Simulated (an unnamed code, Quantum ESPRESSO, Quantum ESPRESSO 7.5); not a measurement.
# Tuning the work function of Ir(100)

Aim: how a monolayer of each of several elements shifts the work function of Ir(100).

Method: plane-wave DFT, LDA, GBRV ultrasoft pseudopotentials (geometry by the unnamed code with PAW datasets; geometry under PBE), in Quantum ESPRESSO 7.5.

The experiments to compare with:

“Anisotropic work function of elemental crystals” (2019, arxiv:1902.07811) quotes from earlier work for Ir (clean (100) face, which reconstructs): work function (clean (100) face, which reconstructs) 5.96 eV.

**1. The starting structure**

The cell holds 5 atoms: 5 Ir. Cell: a = 2.715 Å, b = 2.715 Å, c = 23.680 Å, α = 90.0°, β = 90.0°, γ = 90.0°. It derives from Ir. Vacuum lies along c.

Structure file:

```cif
data_structure
_symmetry_space_group_name_H-M 'P 1'
_symmetry_Int_Tables_number 1
_cell_length_a 2.7153
_cell_length_b 2.7153
_cell_length_c 23.6800
_cell_angle_alpha 90.000
_cell_angle_beta 90.000
_cell_angle_gamma 90.000
_cell_volume 174.59
loop_
_atom_site_label
_atom_site_type_symbol
_atom_site_fract_x
_atom_site_fract_y
_atom_site_fract_z
_atom_site_occupancy
Ir1 Ir 0.00000 0.00000 0.33784 1
Ir2 Ir 0.50000 0.50000 0.41892 1
Ir3 Ir 0.00000 0.00000 0.50000 1
Ir4 Ir 0.50000 0.50000 0.58108 1
Ir5 Ir 0.00000 0.00000 0.66216 1
```

This is the clean slab. Each overlayer is one atom a surface cell, set on the hollow site and held there by symmetry.

This run has no spin polarisation although its electron count is odd. A spin-polarised state was not tried and may lie lower.

**2. Geometry from the unnamed code, clean face**

A relaxation in the unnamed code fixes the structure of this slab for the runs on it.

Input file input.yaml:

```yaml
crystal:
  lattice:
    - [2.7152900398, 0.0, 0.0]
    - [0.0, 2.7152900398, 0.0]
    - [0.0, 0.0, 23.68]
  atoms:
    - { symbol: Ir, position: [0.0, 0.0, 0.3378378378] }
    - { symbol: Ir, position: [0.5, 0.5, 0.4189189189] }
    - { symbol: Ir, position: [0.0, 0.0, 0.5] }
    - { symbol: Ir, position: [0.5, 0.5, 0.5810810811] }
    - { symbol: Ir, position: [0.0, 0.0, 0.6621621622] }
kpoints:
  mp_grid: { grid: [10, 10, 1] }
hamiltonian:
  xc: pbe
scf:
  occupations: { method: fermi_dirac, width: 0.1 }
  convergence: { dr2_threshold: 1.0e-08 }
efield:
  axis: 3
  dipole_correction: true
  ramp_position: 0.97
  ramp_width: 0.04
relax:
  f_tol: 0.01
  constraints: [{ sites: [0, 1, 2] }]
output:
  write_potential: true
  write_density: true
  volumetric_format: npy
```

Run with:

```
> dft run input.yaml --threads 4 --pin off --max-ram 8192MiB --backend cpu --events-out ev --progress --plain --runs-dir out
```

Numbers of over 12 decimals in the logs are rounded to 6 here.

What it wrote:

```text
Engine: dft, x86_64-unknown-linux-gnu
Pseudopotentials: kind: paw
Pseudopotential: Ir, paw, valence charge 17, recommended cutoff 420 eV (normal), Ir.paw
Functional definition: PBE
  parameter kappa = 0.804
  parameter beta = 0.066725
  exchange = pbe_x(kappa = kappa, mu = beta*pi^2/3)
  correlation = pbe_c(beta = beta)
Crystal: 5 atoms, lattice volume = 174.588 Å³
Basis set: ecut = 420 eV, 3483 PW (Γ), exchange–correlation on 40×40×320 points (8 copies of the dense FFT grid, shifted against one another)
Bands: 51, of which v1, the nominal top of the filled ones, is band 43 counted from 1 (42 counted from 0)
Symmetry: 8 space group operations
k-points: 21 of 100
Non-local potential: Ir, projectors of the file, l = 0: 3, l = 1: 2, l = 2: 2, l = 3: 1
PAW form: soft (Blöchl's): semilocal exchange-correlation on the pseudo side does not see the compensation charge
PAW one-centre angular grid: Ir, 590 points (default); XC on 64 Gauss nodes
Initial density: superposition of atomic densities (neutral atoms: chi_scale 0, normalization atom), corrected by the library's trained network
Initial wavefunctions: pseudopotential atomic-orbital guess
Functional: x = pbe(κ = 0.804, μ = 0.219515), c = pbe(β = 0.066725)
SCF iter   1: F=—  HF=-59673.978689 eV  |F-HF|=—  |Δ(HF+E_count)|=         —  Δρ=9.59e-3  dr2=1.84e0  ethr=1.77e-3  p=0.000 e·Å  D=4.44e-5 V/Å  ΔV_dip=-0.00 eV  dr2_dipole=5.31e-6  V_vac-E_F(+/−)=5.07/5.07 eV  ⟨swp⟩=8.6  Hψ=4691  notcnv=0
efield: sawtooth ramp at fractional position 0.9700 (set: `efield.ramp_position`, or a place that a band, a saddle search or an elastic batch's reference lends), width 0.0400; the density the first Hamiltonian is built on has a dipole p = 0.000 e·Å; the dipole correction subtracts the counter field D = 4.44e-5 V/Å, which shifts the + side's vacuum level by -0.00 eV against the − side's; the planar-averaged density in the ramp window peaks in size at 2.1e-5 e/Å³
preconditioner: auto → LDOS  [metal: Δε(μ)=0.029 eV  Ē_g=6.053 eV  σ=0.100 eV  W_gap=0.07  n_scr=38 (ndim 8)  ℏωp=18.9 eV  f_vac=0.529  D(μ)=5.57/eV (n_scr^D=38)  β→1.0]
SCF iter   2: F=—  HF=-59673.935064 eV  |F-HF|=—  |Δ(HF+E_count)|=   4.36e-2  Δρ=2.88e-3  dr2=1.87e-2  ethr=1.77e-3  p=0.000 e·Å  D=3.01e-5 V/Å  ΔV_dip=-0.00 eV  dr2_dipole=3.95e-6  V_vac-E_F(+/−)=5.45/5.45 eV  ⟨swp⟩=2.0  Hψ=1297  notcnv=0  defer=8
SCF iter   3: F=—  HF=-59673.935444 eV  |F-HF|=—  |Δ(HF+E_count)|=   3.79e-4  Δρ=1.85e-3  dr2=1.73e-2  ethr=2.20e-5  p=-0.000 e·Å  D=-2.33e-5 V/Å  ΔV_dip=0.00 eV  dr2_dipole=1.09e-5  V_vac-E_F(+/−)=5.44/5.44 eV  ⟨swp⟩=3.0  Hψ=2155  notcnv=0  defer=8
SCF iter   4: F=—  HF=-59673.932333 eV  |F-HF|=—  |Δ(HF+E_count)|=   3.11e-3  Δρ=3.21e-4  dr2=3.99e-4  ethr=2.03e-5  p=-0.000 e·Å  D=-1.14e-5 V/Å  ΔV_dip=0.00 eV  dr2_dipole=7.70e-7  V_vac-E_F(+/−)=5.49/5.49 eV  ⟨swp⟩=2.0  Hψ=1519  notcnv=0  defer=8
SCF iter   5: F=—  HF=-59673.932370 eV  |F-HF|=—  |Δ(HF+E_count)|=   3.77e-5  Δρ=1.69e-4  dr2=1.41e-4  ethr=4.70e-7  p=-0.000 e·Å  D=-9.33e-6 V/Å  ΔV_dip=0.00 eV  dr2_dipole=1.79e-7  V_vac-E_F(+/−)=5.52/5.52 eV  ⟨swp⟩=3.0  Hψ=1909  notcnv=0  defer=8
SCF iter   6: F=—  HF=-59673.932338 eV  |F-HF|=—  |Δ(HF+E_count)|=   3.24e-5  Δρ=5.02e-5  dr2=7.64e-6  ethr=1.66e-7  p=-0.000 e·Å  D=-6.93e-6 V/Å  ΔV_dip=0.00 eV  dr2_dipole=6.39e-8  V_vac-E_F(+/−)=5.53/5.53 eV  ⟨swp⟩=2.4  Hψ=1666  notcnv=0  defer=8
SCF iter   7: F=—  HF=-59673.932296 eV  |F-HF|=—  |Δ(HF+E_count)|=   4.20e-5  Δρ=1.56e-5  dr2=1.16e-6  ethr=8.98e-9  p=-0.000 e·Å  D=-2.28e-6 V/Å  ΔV_dip=0.00 eV  dr2_dipole=1.66e-9  V_vac-E_F(+/−)=5.53/5.53 eV  ⟨swp⟩=3.1  Hψ=2023  notcnv=0  defer=8
SCF iter   8: F=—  HF=-59673.932297 eV  |F-HF|=—  |Δ(HF+E_count)|=   7.16e-7  Δρ=4.08e-6  dr2=3.16e-8  ethr=1.36e-9  p=-0.000 e·Å  D=-9.22e-7 V/Å  ΔV_dip=0.00 eV  dr2_dipole=2.07e-10  V_vac-E_F(+/−)=5.53/5.53 eV  ⟨swp⟩=2.3  Hψ=1540  notcnv=0  defer=8
SCF iter   9: F=-59673.932297 eV  HF=-59673.932297 eV  |F-HF|=1.91e-8  |Δ(HF+E_count)|=   1.23e-7  Δρ=1.21e-6  dr2=2.32e-9  ethr=1.18e-11  p=-0.000 e·Å  D=-6.35e-7 V/Å  ΔV_dip=0.00 eV  dr2_dipole=1.27e-10  V_vac-E_F(+/−)=5.53/5.53 eV  ⟨swp⟩=10.9  Hψ=8142  notcnv=0
SCF 1 converged in 9 iterations: F = -59673.932297 eV  dr2 = 2.32e-9
  greatest PAW one-centre occupation: 1.000 electrons in one spin orbital (limit 2), on the Ir atom at site 2 (counted from 0), in its partial waves of l = 0
relax step   1: F+E_penalty+E_count = -59673.93229702 eV  Δ(F+E_penalty+E_count) = +0.000e0 eV  max|allowed force component| = 1.149e0 eV/Å  Δτ_max = 0.0000 Å  (9 SCF iters, accepted)
Initial density: handed on by an earlier stage of this run
Initial wavefunctions: those handed on with the density
iter 1 solved again at ethr=3.77e-4 eV; its pass at ethr=3.10e-3 eV (dr2=3.20e-1 eV) is discarded
SCF iter   1: F=—  HF=-59673.955641 eV  |F-HF|=—  |Δ(HF+E_count)|=         —  Δρ=6.69e-3  dr2=2.87e-1  ethr=3.77e-4  p=-0.000 e·Å  D=-1.79e-6 V/Å  ΔV_dip=0.00 eV  dr2_dipole=1.07e-1  V_vac-E_F(+/−)=5.51/5.51 eV  ⟨swp⟩=1.9  Hψ=3769  notcnv=0  defer=8
efield: sawtooth ramp at fractional position 0.9700 (set: `efield.ramp_position`, or a place that a band, a saddle search or an elastic batch's reference lends), width 0.0400; the density the first Hamiltonian is built on has a dipole p = -0.000 e·Å; the dipole correction subtracts the counter field D = -1.79e-6 V/Å, which shifts the + side's vacuum level by +0.00 eV against the − side's; the planar-averaged density in the ramp window peaks in size at 3.6e-6 e/Å³
preconditioner: auto → LDOS  [metal: Δε(μ)=0.006 eV  Ē_g=6.151 eV  σ=0.100 eV  W_gap=0.01  n_scr=38 (ndim 8)  ℏωp=18.9 eV  f_vac=0.530  D(μ)=5.04/eV (n_scr^D=16)  β→1.0]
SCF iter   2: F=—  HF=-59673.955128 eV  |F-HF|=—  |Δ(HF+E_count)|=   5.13e-4  Δρ=3.53e-3  dr2=5.36e-2  ethr=3.38e-4  p=-0.000 e·Å  D=-2.50e-4 V/Å  ΔV_dip=0.01 eV  dr2_dipole=4.21e-3  V_vac-E_F(+/−)=5.53/5.53 eV  ⟨swp⟩=2.0  Hψ=1706  notcnv=0  defer=8
SCF iter   3: F=—  HF=-59673.942840 eV  |F-HF|=—  |Δ(HF+E_count)|=   1.23e-2  Δρ=8.58e-4  dr2=3.40e-3  ethr=6.30e-5  p=-0.002 e·Å  D=-1.66e-3 V/Å  ΔV_dip=0.04 eV  dr2_dipole=7.73e-5  V_vac-E_F(+/−)=5.56/5.53 eV  ⟨swp⟩=2.8  Hψ=1917  notcnv=0  defer=8
SCF iter   4: F=—  HF=-59673.942062 eV  |F-HF|=—  |Δ(HF+E_count)|=   7.78e-4  Δρ=2.15e-4  dr2=7.70e-5  ethr=4.00e-6  p=-0.002 e·Å  D=-1.71e-3 V/Å  ΔV_dip=0.04 eV  dr2_dipole=3.15e-6  V_vac-E_F(+/−)=5.56/5.52 eV  ⟨swp⟩=2.8  Hψ=1841  notcnv=0  defer=8
[...]
SCF iter   2: F=—  HF=-59673.976716 eV  |F-HF|=—  |Δ(HF+E_count)|=   1.06e-3  Δρ=1.62e-3  dr2=9.66e-3  ethr=8.85e-5  p=-0.002 e·Å  D=-2.25e-3 V/Å  ΔV_dip=0.05 eV  dr2_dipole=9.65e-5  V_vac-E_F(+/−)=5.58/5.52 eV  ⟨swp⟩=2.0  Hψ=1681  notcnv=0  defer=8
SCF iter   3: F=—  HF=-59673.974300 eV  |F-HF|=—  |Δ(HF+E_count)|=   2.42e-3  Δρ=4.38e-4  dr2=9.29e-4  ethr=1.14e-5  p=-0.002 e·Å  D=-1.76e-3 V/Å  ΔV_dip=0.04 eV  dr2_dipole=2.40e-5  V_vac-E_F(+/−)=5.57/5.52 eV  ⟨swp⟩=3.1  Hψ=2031  notcnv=0  defer=8
SCF iter   4: F=—  HF=-59673.974108 eV  |F-HF|=—  |Δ(HF+E_count)|=   1.92e-4  Δρ=8.03e-5  dr2=3.38e-5  ethr=1.09e-6  p=-0.002 e·Å  D=-1.75e-3 V/Å  ΔV_dip=0.04 eV  dr2_dipole=4.96e-6  V_vac-E_F(+/−)=5.56/5.52 eV  ⟨swp⟩=2.5  Hψ=1717  notcnv=0  defer=8
SCF iter   5: F=—  HF=-59673.974085 eV  |F-HF|=—  |Δ(HF+E_count)|=   2.35e-5  Δρ=2.64e-5  dr2=2.58e-6  ethr=3.98e-8  p=-0.001 e·Å  D=-1.55e-3 V/Å  ΔV_dip=0.04 eV  dr2_dipole=3.74e-7  V_vac-E_F(+/−)=5.56/5.52 eV  ⟨swp⟩=2.2  Hψ=1714  notcnv=0  defer=8
SCF iter   6: F=—  HF=-59673.974089 eV  |F-HF|=—  |Δ(HF+E_count)|=   4.92e-6  Δρ=1.07e-5  dr2=4.60e-7  ethr=3.04e-9  p=-0.001 e·Å  D=-1.46e-3 V/Å  ΔV_dip=0.03 eV  dr2_dipole=8.38e-8  V_vac-E_F(+/−)=5.56/5.52 eV  ⟨swp⟩=2.1  Hψ=1617  notcnv=0  defer=8
SCF iter   7: F=—  HF=-59673.974090 eV  |F-HF|=—  |Δ(HF+E_count)|=   4.44e-7  Δρ=3.78e-6  dr2=7.00e-8  ethr=5.42e-10  p=-0.001 e·Å  D=-1.39e-3 V/Å  ΔV_dip=0.03 eV  dr2_dipole=3.29e-9  V_vac-E_F(+/−)=5.56/5.52 eV  ⟨swp⟩=2.3  Hψ=1622  notcnv=0  defer=8
SCF iter   8: F=-59673.974090 eV  HF=-59673.974090 eV  |F-HF|=1.77e-8  |Δ(HF+E_count)|=   1.02e-8  Δρ=1.16e-6  dr2=5.48e-9  ethr=1.18e-11  p=-0.001 e·Å  D=-1.37e-3 V/Å  ΔV_dip=0.03 eV  dr2_dipole=2.08e-12  V_vac-E_F(+/−)=5.56/5.52 eV  ⟨swp⟩=8.6  Hψ=8616  notcnv=0
SCF 3 converged in 8 iterations: F = -59673.974090 eV  dr2 = 5.48e-9
relax step   3: F+E_penalty+E_count = -59673.97408990 eV  Δ(F+E_penalty+E_count) = -3.203e-2 eV  max|allowed force component| = 3.532e-2 eV/Å  Δτ_max = 0.0469 Å  (8 SCF iters, accepted)
SCF iter   1: F=—  HF=-59673.974188 eV  |F-HF|=—  |Δ(HF+E_count)|=         —  Δρ=2.47e-4  dr2=7.25e-4  ethr=7.19e-6  p=-0.001 e·Å  D=-1.37e-3 V/Å  ΔV_dip=0.03 eV  dr2_dipole=3.11e-4  V_vac-E_F(+/−)=5.56/5.53 eV  ⟨swp⟩=2.0  Hψ=1882  notcnv=0  defer=8
efield: sawtooth ramp at fractional position 0.9700 (set: `efield.ramp_position`, or a place that a band, a saddle search or an elastic batch's reference lends), width 0.0400; the density the first Hamiltonian is built on has a dipole p = -0.001 e·Å; the dipole correction subtracts the counter field D = -1.37e-3 V/Å, which shifts the + side's vacuum level by +0.03 eV against the − side's; the planar-averaged density in the ramp window peaks in size at 2.8e-6 e/Å³
preconditioner: auto → LDOS  [metal: Δε(μ)=0.037 eV  Ē_g=6.109 eV  σ=0.100 eV  W_gap=0.09  n_scr=38 (ndim 8)  ℏωp=18.9 eV  f_vac=0.529  D(μ)=5.29/eV (n_scr^D=28)  β→1.0]
SCF iter   2: F=—  HF=-59673.974161 eV  |F-HF|=—  |Δ(HF+E_count)|=   2.70e-5  Δρ=9.11e-5  dr2=2.63e-5  ethr=8.52e-7  p=-0.001 e·Å  D=-1.43e-3 V/Å  ΔV_dip=0.03 eV  dr2_dipole=1.79e-6  V_vac-E_F(+/−)=5.56/5.52 eV  ⟨swp⟩=2.0  Hψ=1479  notcnv=0  defer=8
SCF iter   3: F=—  HF=-59673.974134 eV  |F-HF|=—  |Δ(HF+E_count)|=   2.75e-5  Δρ=7.13e-5  dr2=2.10e-5  ethr=3.10e-8  p=-0.001 e·Å  D=-1.38e-3 V/Å  ΔV_dip=0.03 eV  dr2_dipole=3.93e-7  V_vac-E_F(+/−)=5.56/5.52 eV  ⟨swp⟩=3.0  Hψ=2331  notcnv=0  defer=8
SCF iter   4: F=—  HF=-59673.974148 eV  |F-HF|=—  |Δ(HF+E_count)|=   1.38e-5  Δρ=6.71e-6  dr2=1.97e-7  ethr=2.47e-8  p=-0.001 e·Å  D=-1.40e-3 V/Å  ΔV_dip=0.03 eV  dr2_dipole=8.89e-9  V_vac-E_F(+/−)=5.56/5.52 eV  ⟨swp⟩=2.1  Hψ=1599  notcnv=0  defer=8
SCF iter   5: F=—  HF=-59673.974137 eV  |F-HF|=—  |Δ(HF+E_count)|=   1.10e-5  Δρ=2.24e-6  dr2=1.51e-8  ethr=2.32e-10  p=-0.001 e·Å  D=-1.39e-3 V/Å  ΔV_dip=0.03 eV  dr2_dipole=9.06e-10  V_vac-E_F(+/−)=5.56/5.52 eV  ⟨swp⟩=2.9  Hψ=2076  notcnv=0  defer=8
SCF iter   6: F=-59673.974137 eV  HF=-59673.974137 eV  |F-HF|=2.15e-8  |Δ(HF+E_count)|=   1.08e-7  Δρ=9.19e-7  dr2=1.93e-9  ethr=1.18e-11  p=-0.001 e·Å  D=-1.38e-3 V/Å  ΔV_dip=0.03 eV  dr2_dipole=2.00e-10  V_vac-E_F(+/−)=5.56/5.52 eV  ⟨swp⟩=10.2  Hψ=7715  notcnv=0
SCF 4 converged in 6 iterations: F = -59673.974137 eV  dr2 = 1.93e-9
relax step   4: F+E_penalty+E_count = -59673.97413674 eV  Δ(F+E_penalty+E_count) = -4.684e-5 eV  max|allowed force component| = 6.429e-3 eV/Å  Δτ_max = 0.0044 Å  (6 SCF iters, accepted)
NSCF: frozen V_eff on 21 k-points
the band table was solved once a step of the walk had ended and its energy, with any forces and stress, was formed, with the checks that follow a solve (5264 applications of the Hamiltonian). They found nothing against the state; the energy, forces and stress were not computed again (output.eigenvalues in the input reference)
WARN: The output density's exchange-correlation potential varies sharply where the density is thin. Do not read a vacuum level from v_tot or v_xc, or from such a field of the output density. On a cell that repeats whose density bears no net charge and no dipole along the vacuum's axis use v_es (v_loc + v_h of the components); under efield.dipole_correction with no amplitude use v_es + v_field, which holds any externa [...]
SCF converged after 6 iterations
Free energy (F): -59673.974137 eV
Harris-Foulkes:  -59673.974137 eV  (|F-HF|=2.15e-8)
Internal energy: -59673.795340 eV  (E = F + TS)
E sigma→0 (E₀):  -59673.884739 eV
Entropy (-TS):   -0.178796 eV (-35.759 meV/atom)
Fermi energy:    7.134062 eV
Dipole field:    D = -0.001362 V/Å  (p = -0.001314 e·Å, saw-weighted, corrected)
Work function:   Φ+ = 5.5566 eV   Φ− = 5.5243 eV
Levels:          The Fermi level and band energies are counted from a zero that moves with the ramp; work functions are not
--- Per-component energies (eV) ---
  E_band       = -1967.257888
  E_kinetic    = 3109.113757
  E_local      = -130617.226134  (includes V_loc(G=0)·N_el)
  E_nonlocal   = 365.183252
  E_hartree    = 63915.035230
  E_xc         = -1335.586630
  E_vxc        = -1494.594209  (∫ρ·V_xc dr)
  E_paw        = -46117.284988  (= ΣΔE_a)
  E_vpaw       = -1159.828775  (= ΣTr[D̂ρ^β])
  E_aug_tail   = 0.000283  (compensation charges beyond the density's cutoff)
  E_efield     = 0.000001  (sawtooth field / dipole correction)
  E_vefield    = 0.028661  (∫n·V_field dr)
  E_ewald      = 51006.969889
  E_smearing   = -0.178796  (= −TS)
  E_closure    = -0.000000  (closes the sum)
  Σ components = -59673.974137   (vs F -59673.974137, Δ=0.00e0)
--- Forces (eV/Å), atoms counted from 1 ---
  atom   1  Ir     0.00000000    -0.00000000     0.66021450
  atom   2  Ir    -0.00000000    -0.00000000    -0.99278719
  atom   3  Ir     0.00000000     0.00000000     0.34288971
  atom   4  Ir    -0.00000000    -0.00000000    -0.00390482
  atom   5  Ir    -0.00000000    -0.00000000    -0.00642892
  max |Σ_I F_I| component: 1.67e-5 eV/Å
--- Band table (eV; the first three rows and the last of 21) ---
  k-point 0: bands = [... 39 lower, 5.9367, 6.1888, 6.5813, 7.3402, 7.4332, 7.4332, 7.6329, 8.0000, ... 4 higher]
  k-point 1: bands = [... 39 lower, 6.0302, 6.3846, 6.4840, 6.6756, 6.8119, 7.2375, 7.7189, 7.7678, ... 4 higher]
  k-point 2: bands = [... 39 lower, 5.9687, 6.0511, 6.2521, 6.3437, 6.5746, 7.3100, 7.6046, 8.0078, ... 4 higher]
  k-point 20: bands = [... 39 lower, 7.8015, 8.5891, 8.6365, 8.7003, 9.2773, 9.4009, 10.2772, 10.2772, ... 4 higher]
--- Relaxed structure (4 steps of the walk, 4 accepted, 0 SCFs on fresh bases) ---
  F+E_penalty+E_count = -59673.97413674 eV   max|allowed force component| = 6.429e-3 eV/Å
  atoms:
    - { symbol: Ir, position: [0.0, 0.0, 0.3378378378] }
    - { symbol: Ir, position: [0.500000, 0.500000, 0.418919] }
    - { symbol: Ir, position: [0.0, 0.0, 0.5] }
    - { symbol: Ir, position: [0.500000, 0.500000, 0.583834] }
    - { symbol: Ir, position: [-8.430694998832164e-19, 0, 0.661665] }
```

Elapsed: 10 s, on 4 threads of Intel Xeon 6975P-C (Granite Rapids), shared host; peak memory 0.72 GiB; 37 s of CPU time.

Step by step:

```csv
step,energy less that of the first step (eV),largest force component (eV/Å)
1,0.0000,1.1487
2,-0.0098,1.0487
3,-0.0418,0.0353
4,-0.0418,0.0064
```

Forces are held to the 8 operations that the run works with; a distortion that breaks them can't arise in this run.

The atoms that moved most (Å):

```csv
atom,dx,dy,dz,length
Ir4,0.000,0.000,0.065,0.065
Ir5,0.000,0.000,-0.012,0.012
```

The relaxation lowers the energy by 8 meV an atom. Held were the atoms numbered 1, 2 and 3; the forces quoted are those on the free ones.

This step gave:

* free energy: -59673.9741 eV
* energy at zero smearing: -59673.8847 eV
* smearing term TS: 0.1788 eV
* Fermi energy: 7.134 eV
* symmetry operations: 8
* work function of the upper face: 5.557 eV
* work function of the lower face: 5.524 eV
* dipole along the normal: -0.001314 e·Å

[end of part 1 of 9]

[Logs are printed without paths, hosts, clocks, repeated set-up lines and the standing remarks that a program may print on its own settings, such as how far it seeks lower states.]

[Hosts, paths, dates, database ids (printed as entryN), source tags and the programs' standing remarks are cut or masked in the printed files.]

[Maps of the electrostatic potential energy from the unnamed code leave out the sawtooth potential of an applied field or a dipole correction, so their vacuum need not be flat; planar profiles and work functions include it.]
